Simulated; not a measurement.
**Fe3RhN: parallel and opposed starts**

Does Fe3RhN prefer parallel or opposed moments?

Main program and level: unnamed code; PBEsol; plane-wave spin-polarised DFT, collinear, PAW, self-consistent single point; PAW set soft_1.

### 1. Set-up

The structure is cubic, space group Pm-3m (No. 221). Conventional cell: a = 3.839 Å, b = 3.839 Å, c = 3.839 Å, α = 90.00°, β = 90.00°, γ = 90.00°. Nearest to Fe lie 2 N at 1.92 Å. Nearest to Rh lie 12 Fe at 2.71 Å. Nearest to N lie 6 Fe at 1.92 Å. Farther neighbours and most contacts between anions are not listed.

Structure file:

```cif
data_structure
_symmetry_space_group_name_H-M 'P 1'
_symmetry_Int_Tables_number 1
_cell_length_a 3.8394
_cell_length_b 3.8394
_cell_length_c 3.8394
_cell_angle_alpha 90.000
_cell_angle_beta 90.000
_cell_angle_gamma 90.000
_cell_volume 56.60
loop_
_atom_site_label
_atom_site_type_symbol
_atom_site_fract_x
_atom_site_fract_y
_atom_site_fract_z
_atom_site_occupancy
Fe1 Fe 0.00000 0.50000 0.50000 1
Fe2 Fe 0.50000 0.50000 0.00000 1
Fe3 Fe 0.50000 0.00000 0.50000 1
Rh4 Rh 0.00000 0.00000 0.00000 1
N5 N 0.50000 0.50000 0.50000 1
```

### 2. Start 1: ferro +++

The first start has every moment pointing the same way.

The input, input.yaml:

```yaml
crystal:
  lattice:
    - [3.8394358033, 0.0, 0.0]
    - [0.0, 3.8394358033, 0.0]
    - [0.0, 0.0, 3.8394358033]
  atoms:
    - { symbol: Fe, position: [0.0, 0.5, 0.5], spin: 2.8 }
    - { symbol: Fe, position: [0.5, 0.5, 0.0], spin: 2.8 }
    - { symbol: Fe, position: [0.5, 0.0, 0.5], spin: 2.8 }
    - { symbol: Rh, position: [0.0, 0.0, 0.0] }
    - { symbol: "N", position: [0.5, 0.5, 0.5] }
magnetization:
  spin_polarized: true
kpoints:
  mp_grid: { grid: [10, 10, 10] }
hamiltonian:
  xc: pbesol
  pseudopotentials: { kind: paw, paw: { folder: soft_1 }, xc_functional: pbe }
scf:
  occupations: { method: fermi_dirac, width: 0.1 }
  lower_state_search: "off"
checkpoint:
  write: ground.run
  compress: false
  write_wavefunctions: false
  write_every: 100000
```

Run with:

```
$ dft run input.yaml --threads 4 --pin off --max-ram 8192MiB --backend cpu --events-out ev --progress --plain --runs-dir out
```

Numbers of over 12 decimals in the logs are rounded to 6 here.

What it wrote:

```text
Engine: dft, aarch64-unknown-linux-gnu
Pseudopotentials: kind: paw
Pseudopotential: Fe, paw, valence charge 16, recommended cutoff 420 eV (normal), soft_1/Fe.paw
Pseudopotential: Rh, paw, valence charge 17, recommended cutoff 420 eV (normal), soft_1/Rh.paw
Pseudopotential: N, paw, valence charge 5, recommended cutoff 420 eV (normal), soft_1/N.paw
Functional definition: PBEsol
  exchange = pbesol_x
  correlation = pbesol_c
Crystal: 5 atoms, lattice volume = 56.598 Å³
Basis set: ecut = 420 eV, 1141 PW (Γ)
Bands: 48, of which v1, the nominal top of the filled ones, is band 35 counted from 1 (34 counted from 0)
Symmetry: 48 space group operations
Space group: Pm-3m (ITA 221), of the structure as read, at distance tolerance 3.8e-5 Å
Magnetic group: BNS 221.92 (UNI 1594), of the structure as read, at distance tolerance 3.8e-5 Å
k-points: 56 of 1000
Non-local potential: Fe, projectors of the file, l = 0: 3, l = 1: 2, l = 2: 3, l = 3: 1
Non-local potential: Rh, projectors of the file, l = 0: 3, l = 1: 2, l = 2: 2, l = 3: 1
Non-local potential: N, projectors of the file, l = 0: 2, l = 1: 2, l = 2: 1
PAW form: soft (Blöchl's): semilocal exchange-correlation on the pseudo side does not see the compensation charge
PAW frozen core: Fe, regenerated for the run's functional, and the local potential with it (the file was generated under x = pbe(κ = 0.804, μ = 0.219515), c = pbe(β = 0.066725))
PAW frozen core: Rh, regenerated for the run's functional, and the local potential with it (the file was generated under x = pbe(κ = 0.804, μ = 0.219515), c = pbe(β = 0.066725))
PAW frozen core: N, regenerated for the run's functional, and the local potential with it (the file was generated under x = pbe(κ = 0.804, μ = 0.219515), c = pbe(β = 0.066725))
PAW one-centre angular grid: Fe, 590 points (default); XC on 64 Gauss nodes
PAW one-centre angular grid: Rh, 590 points (default); XC on 64 Gauss nodes
PAW one-centre angular grid: N, 110 points (default); XC on 64 Gauss nodes
Initial density: superposition of atomic densities (chi_scale 0.1, normalization cell, long waves kept (reshape's long-wave potential 0.02 eV rms))
Starting moments: Σ|m| = 8.4 μB on 3 of 5 sites
Initial wavefunctions: pseudopotential atomic-orbital guess
Functional: x = pbesol(κ = 0.804, μ = 0.123457), c = pbesol(β = 0.046)
SCF iter   1: F=—  HF=-20065.243562 eV  |F-HF|=—  |Δ(HF+E_count)|=         —  Δρ=1.30e-1 (↑5.72e-2 ↓1.30e-1)  dr2=2.57e1  dr2_m=1.54e0  M=6.577 μB ∫|m|=6.644 μB  β_m=0.30  ethr=3.10e-3  ⟨swp⟩=5.7  Hψ=16978  notcnv=0  defer=55
preconditioner: auto → Kerker (q_TF=auto, 2.827 Å⁻¹)  [metal: Δε(μ)=0.003 eV  Ē_g=8.735 eV  σ=0.100 eV  W_gap=0.01  n_scr=18 (ndim 8)  ℏωp=30.4 eV  f_vac=0.000  D(μ)=6.02/eV (n_scr^D=80)]
spin=Collinear: Kerker preconditioning applied to the charge; magnetization (m = ρ↑ − ρ↓) channel mixes plain (no charge-response kernel on spin).
SCF iter   2: F=—  HF=-20064.987048 eV  |F-HF|=—  |Δ(HF+E_count)|=   2.57e-1  Δρ=6.55e-2 (↑6.55e-2 ↓6.47e-2)  dr2=9.66e0  dr2_m=1.95e-1  M=8.060 μB ∫|m|=8.195 μB  β_m=1.00  ethr=3.10e-3  ⟨swp⟩=3.0  Hψ=10591  notcnv=0  defer=287
SCF iter   3: F=—  HF=-20064.267861 eV  |F-HF|=—  |Δ(HF+E_count)|=   7.19e-1  Δρ=2.13e-2 (↑2.13e-2 ↓2.08e-2)  dr2=7.92e-1  dr2_m=3.64e-2  M=8.164 μB ∫|m|=8.378 μB  β_m=1.00  ethr=3.10e-3  ⟨swp⟩=2.6  Hψ=9360  notcnv=0  defer=295
SCF iter   4: F=—  HF=-20064.301401 eV  |F-HF|=—  |Δ(HF+E_count)|=   3.35e-2  Δρ=1.32e-2 (↑5.69e-3 ↓1.32e-2)  dr2=1.39e-1  dr2_m=2.03e-2  M=8.097 μB ∫|m|=8.318 μB  β_m=0.30  ethr=1.13e-3  ⟨swp⟩=2.2  Hψ=6848  notcnv=0  defer=295
SCF iter   5: F=—  HF=-20064.339658 eV  |F-HF|=—  |Δ(HF+E_count)|=   3.83e-2  Δρ=7.28e-3 (↑7.28e-3 ↓6.12e-3)  dr2=8.99e-2  dr2_m=1.12e-2  M=8.286 μB ∫|m|=8.509 μB  β_m=1.00  ethr=1.98e-4  ⟨swp⟩=2.1  Hψ=7153  notcnv=0  defer=291
SCF iter   6: F=—  HF=-20064.350628 eV  |F-HF|=—  |Δ(HF+E_count)|=   1.10e-2  Δρ=2.91e-3 (↑2.91e-3 ↓2.01e-3)  dr2=4.30e-3  dr2_m=2.30e-3  M=8.315 μB ∫|m|=8.546 μB  β_m=0.30  ethr=1.28e-4  ⟨swp⟩=1.0  Hψ=5368  notcnv=0  defer=291
SCF iter   7: F=—  HF=-20064.372355 eV  |F-HF|=—  |Δ(HF+E_count)|=   2.17e-2  Δρ=5.56e-3 (↑1.06e-3 ↓5.56e-3)  dr2=2.38e-2  dr2_m=4.31e-3  M=8.301 μB ∫|m|=8.532 μB  β_m=0.30  ethr=6.14e-6  ⟨swp⟩=2.0  Hψ=7676  notcnv=0  defer=291
SCF iter   8: F=—  HF=-20064.381122 eV  |F-HF|=—  |Δ(HF+E_count)|=   8.77e-3  Δρ=2.17e-3 (↑2.17e-3 ↓2.12e-3)  dr2=1.97e-4  dr2_m=2.27e-3  M=8.351 μB ∫|m|=8.585 μB  β_m=1.00  ethr=6.14e-6  ⟨swp⟩=1.9  Hψ=6149  notcnv=0  defer=291
SCF iter   9: F=—  HF=-20064.385526 eV  |F-HF|=—  |Δ(HF+E_count)|=   4.40e-3  Δρ=1.02e-3 (↑1.02e-3 ↓9.40e-4)  dr2=7.13e-5  dr2_m=4.61e-4  M=8.384 μB ∫|m|=8.621 μB  β_m=1.00  ethr=2.82e-7  ⟨swp⟩=2.2  Hψ=8931  notcnv=0  defer=291
SCF iter  10: F=—  HF=-20064.388423 eV  |F-HF|=—  |Δ(HF+E_count)|=   2.90e-3  Δρ=6.63e-4 (↑6.11e-4 ↓6.63e-4)  dr2=1.85e-5  dr2_m=2.02e-4  M=8.408 μB ∫|m|=8.647 μB  β_m=1.00  ethr=1.02e-7  ⟨swp⟩=2.5  Hψ=9323  notcnv=0  defer=291
[...]
SCF iter  14: F=—  HF=-20064.392702 eV  |F-HF|=—  |Δ(HF+E_count)|=   4.71e-4  Δρ=2.41e-4 (↑2.41e-4 ↓2.03e-4)  dr2=4.47e-6  dr2_m=2.45e-5  M=8.453 μB ∫|m|=8.698 μB  β_m=0.30  ethr=1.78e-8  ⟨swp⟩=2.4  Hψ=9705  notcnv=0  defer=291
Mixer restart at iter 14: flushing history
spin-set hold released at iteration 14 (site moments contracting): the magnetisation degrees of freedom join the quasi-Newton model from the next iteration; the mixer history was flushed
SCF iter  15: F=—  HF=-20064.393025 eV  |F-HF|=—  |Δ(HF+E_count)|=   3.23e-4  Δρ=3.20e-4 (↑3.20e-4 ↓3.11e-4)  dr2=3.90e-6  dr2_m=5.06e-5  M=8.459 μB ∫|m|=8.704 μB  β_m=0.57  ethr=6.39e-9  ⟨swp⟩=2.0  Hψ=9079  notcnv=0  defer=291
SCF iter  16: F=—  HF=-20064.393445 eV  |F-HF|=—  |Δ(HF+E_count)|=   4.20e-4  Δρ=4.99e-4 (↑4.19e-4 ↓4.99e-4)  dr2=4.52e-4  dr2_m=2.86e-5  M=8.474 μB ∫|m|=8.720 μB  β_m=0.57  ethr=5.57e-9  ⟨swp⟩=3.0  Hψ=10455  notcnv=0  defer=291
SCF iter  17: F=—  HF=-20064.393424 eV  |F-HF|=—  |Δ(HF+E_count)|=   2.15e-5  Δρ=4.68e-4 (↑2.48e-4 ↓4.68e-4)  dr2=1.40e-4  dr2_m=4.85e-5  M=8.484 μB ∫|m|=8.731 μB  β_m=0.69  ethr=5.57e-9  ⟨swp⟩=3.0  Hψ=10056  notcnv=0  defer=291
SCF iter  18: F=—  HF=-20064.393425 eV  |F-HF|=—  |Δ(HF+E_count)|=   1.77e-6  Δρ=1.42e-4 (↑1.33e-4 ↓1.42e-4)  dr2=1.32e-5  dr2_m=7.95e-6  M=8.485 μB ∫|m|=8.732 μB  β_m=0.69  ethr=5.57e-9  ⟨swp⟩=2.0  Hψ=8999  notcnv=0  defer=291
SCF iter  19: F=—  HF=-20064.393426 eV  |F-HF|=—  |Δ(HF+E_count)|=   9.49e-7  Δρ=4.87e-5 (↑1.96e-5 ↓4.87e-5)  dr2=1.45e-6  dr2_m=4.40e-7  M=8.486 μB ∫|m|=8.734 μB  β_m=0.66  ethr=5.57e-9  ⟨swp⟩=2.2  Hψ=6837  notcnv=0  defer=291
iter 20 met the thresholds in force, and the SCF goes on: an eigenvalue changes by 0.51 meV, over its tolerance of 0.50 meV (output.eigenvalues, Limitations)
SCF iter  20: F=-20064.393426 eV  HF=-20064.393426 eV  |F-HF|=1.23e-8  |Δ(HF+E_count)|=   4.11e-8  Δρ=4.74e-6 (↑2.34e-6 ↓4.74e-6)  dr2=1.42e-8  dr2_m=5.09e-9  M=8.486 μB ∫|m|=8.734 μB  β_m=0.74  ethr=1.43e-10  ⟨swp⟩=1.8  Hψ=12625  notcnv=0
SCF iter  21: F=-20064.393426 eV  HF=-20064.393426 eV  |F-HF|=1.46e-10  |Δ(HF+E_count)|=  8.15e-10  Δρ=1.39e-6 (↑1.39e-6 ↓1.16e-6)  dr2=6.73e-10  dr2_m=6.08e-10  M=8.486 μB ∫|m|=8.734 μB  ethr=2.03e-11  ⟨swp⟩=1.0  Hψ=13691  notcnv=0
SCF 1 converged in 21 iterations: F = -20064.393426 eV  dr2 = 6.73e-10
  greatest PAW one-centre occupation: 1.001 electrons in one spin orbital (limit 2), on the Fe atom at site 0 (counted from 0), in its partial waves of l = 1
SCF converged after 21 iterations
an eigenvalue changed by more than its tolerance at an iteration that met the thresholds in force, so the SCF went on 1 time: the last check found none over its tolerance
Magnetization: 8.4860 μB (39.2430 up, 30.7570 down)
Absolute magnetization: 8.7340 μB (∫|ρ↑−ρ↓|, with the PAW one-centre terms)
Spin contamination: 0.1313 ħ² per cell (⟨S²⟩ above its minimum at these occupations)
Per-site moments (μB) at R_I (Å): [(2.336169, 0.791884), (2.336169, 0.791884), (2.336169, 0.791884), (0.876233, 1.119893), (0.025013, 0.791884)]
Free energy (F): -20064.393426 eV
Harris-Foulkes:  -20064.393426 eV  (|F-HF|=1.46e-10)
Internal energy: -20064.230619 eV  (E = F + TS)
E sigma→0 (E₀):  -20064.312022 eV
Entropy (-TS):   -0.162808 eV (-32.562 meV/atom)
Fermi energy:    17.692168 eV
--- Per-component energies (eV) ---
  E_band       = -810.007287
  E_kinetic    = 1649.643559
  E_local      = -8489.801951  (includes V_loc(G=0)·N_el)
  E_nonlocal   = 1212.911600
  E_hartree    = 3422.520847
  E_xc         = -586.395994
  E_vxc        = -749.206222  (∫ρ·V_xc dr)
  E_paw        = -7714.478314  (= ΣΔE_a)
  E_vpaw       = -1278.592266  (= ΣTr[D̂ρ^β])
  E_aug_tail   = -0.001732  (compensation charges beyond the density's cutoff)
  E_ewald      = -9559.470540
  E_core_change = 0.841905  (= ΣΔE_core)
  E_smearing   = -0.162808  (= −TS)
  E_closure    = 0.000000  (closes the sum)
  Σ components = -20064.393426   (vs F -20064.393426, Δ=0.00e0)
```

It took 11 s on 4 threads of Arm Neoverse V1, shared host; peak memory 0.49 GiB.

Site moment by atom:

| atom | site moment (μB) |
| --- | --- |
| Fe1 | 2.34 |
| Fe2 | 2.34 |
| Fe3 | 2.34 |
| Rh4 | 0.88 |
| N5 | 0.03 |

The run ends ferromagnetic, with moments up to 2.34 μB.

### 3. Order 2, typed as ferri ++−

Now an order with opposed moments, at the same cutoff and smearing.

Edit input.yaml of step 2 so:

```diff
@@ -8,3 +8,3 @@
     - { symbol: Fe, position: [0.5, 0.5, 0.0], spin: 2.8 }
-    - { symbol: Fe, position: [0.5, 0.0, 0.5], spin: 2.8 }
+    - { symbol: Fe, position: [0.5, 0.0, 0.5], spin: -2.8 }
     - { symbol: Rh, position: [0.0, 0.0, 0.0] }
```

What it wrote:

```text
[...]
Crystal: 5 atoms, lattice volume = 56.598 Å³
Basis set: ecut = 420 eV, 1141 PW (Γ)
Bands: 48, of which v1, the nominal top of the filled ones, is band 35 counted from 1 (34 counted from 0)
Symmetry: 16 space group operations
[...]
k-points: 126 of 1000
[...]
Starting moments: Σ|m| = 8.4 μB on 3 of 5 sites
[...]
SCF iter   1: F=—  HF=-20064.965790 eV  |F-HF|=—  |Δ(HF+E_count)|=         —  Δρ=1.13e-1 (↑8.19e-2 ↓1.13e-1)  dr2=2.32e1  dr2_m=1.68e0  M=2.126 μB ∫|m|=6.370 μB  β_m=0.30  ethr=3.10e-3  ⟨swp⟩=5.4  Hψ=38268  notcnv=0  defer=252
[...]
SCF iter  20: F=-20064.131300 eV  HF=-20064.131300 eV  |F-HF|=2.60e-9  |Δ(HF+E_count)|=   7.17e-9  Δρ=1.75e-6 (↑1.70e-6 ↓1.75e-6)  dr2=4.00e-9  dr2_m=3.58e-10  M=3.179 μB ∫|m|=7.683 μB  ethr=1.43e-10  ⟨swp⟩=2.3  Hψ=22295  notcnv=0
SCF 1 converged in 20 iterations: F = -20064.131300 eV  dr2 = 4.00e-9
[...]
SCF converged after 20 iterations
Magnetization: 3.1791 μB (36.5895 up, 33.4105 down)
Absolute magnetization: 7.6855 μB (∫|ρ↑−ρ↓|, with the PAW one-centre terms)
[...]
Per-site moments (μB) at R_I (Å): [(2.242077, 0.791884), (2.242077, 0.791884), (-1.874446, 0.791884), (0.377362, 1.119893), (-0.00536306, 0.791884)]
Free energy (F): -20064.131300 eV
[...]
Internal energy: -20063.903685 eV  (E = F + TS)
E sigma→0 (E₀):  -20064.017493 eV
Entropy (-TS):   -0.227616 eV (-45.523 meV/atom)
Fermi energy:    17.871008 eV
[...]
```

Run time: 18 s. Hardware: 4 threads; peak memory 0.71 GiB.

Site moment by atom:

| atom | site moment (μB) |
| --- | --- |
| Fe1 | 2.24 |
| Fe2 | 2.24 |
| Fe3 | -1.87 |
| Rh4 | 0.38 |
| N5 | -0.01 |

The run ends ferrimagnetic, with moments up to 2.24 μB, 52.4 meV an atom above the first run in free energy.

### 4. Start 3: antiferro q=(0,0,1/2) +−+−−+

Wavevectors q are in fractions of the reciprocal vectors of the first cell as typed.

The cell is doubled to 10 atoms to hold this order.

input.yaml, the sections that differ from step 3:

```yaml
crystal:
  lattice:
    - [3.8394358033, 0.0, 0.0]
    - [0.0, 3.8394358033, 0.0]
    - [0.0, 0.0, 7.6788716066]
  atoms:
    - { symbol: Fe, position: [0.0, 0.5, 0.25], spin: 2.8 }
    - { symbol: Fe, position: [0.0, 0.5, 0.75], spin: -2.8 }
    - { symbol: Fe, position: [0.5, 0.5, 0.0], spin: 2.8 }
    - { symbol: Fe, position: [0.5, 0.5, 0.5], spin: -2.8 }
    - { symbol: Fe, position: [0.5, 0.0, 0.25], spin: -2.8 }
    - { symbol: Fe, position: [0.5, 0.0, 0.75], spin: 2.8 }
    - { symbol: Rh, position: [0.0, 0.0, 0.0] }
    - { symbol: Rh, position: [0.0, 0.0, 0.5] }
    - { symbol: "N", position: [0.5, 0.5, 0.25] }
    - { symbol: "N", position: [0.5, 0.5, 0.75] }
kpoints:
  mp_grid: { grid: [10, 10, 5] }
# magnetization, hamiltonian, scf, checkpoint: as in step 3
```

What it wrote:

```text
[...]
Crystal: 10 atoms, lattice volume = 113.196 Å³
Basis set: ecut = 420 eV, 2249 PW (Γ)
Bands: 95, of which v1, the nominal top of the filled ones, is band 70 counted from 1 (69 counted from 0)
Symmetry: 8 space group operations
[...]
k-points: 63 of 500 (time reversal used)
[...]
Starting moments: Σ|m| = 16.8 μB on 6 of 10 sites
[...]
Free energy (F): -40128.384236 eV
[...]
Internal energy: -40127.952970 eV  (E = F + TS)
E sigma→0 (E₀):  -40128.168603 eV
Entropy (-TS):   -0.431266 eV (-43.127 meV/atom)
Fermi energy:    17.843000 eV
[...]
[key lines of the parts left out:]
SCF converged after 20 iterations
Magnetization: 0.0000 μB (70.0000 up, 70.0000 down)
```

Wall time 35 s (4 threads); peak memory 1 GiB.

Site moment by atom:

| atom | site moment (μB) |
| --- | --- |
| Fe1 | 2.08 |
| Fe2 | -2.08 |
| Fe3 | 2.07 |
| Fe4 | -2.07 |
| Fe5 | -2.08 |
| Fe6 | 2.08 |
| Rh7 | 0.38 |
| Rh8 | -0.38 |
| N9 | 0.00 |
| N10 | 0.00 |

The run ends antiferromagnetic, with moments up to 2.08 μB, 40.3 meV an atom above the first run in free energy.

[end of part 1 of 2]

[Logs and program files are shortened in this print: banners, set-up blocks, solver, clock and traceback lines can be left out without a mark of their own.]

[Logs are printed without paths, hosts, clocks, repeated set-up lines and the standing remarks that a program may print on its own settings, such as how far it seeks lower states.]

[Hosts, paths, dates, database ids (printed as entryN), source tags and the programs' standing remarks are cut or masked in the printed files.]

[Where a cell is said to come from a database of computed structures, the database is the Materials Project.]
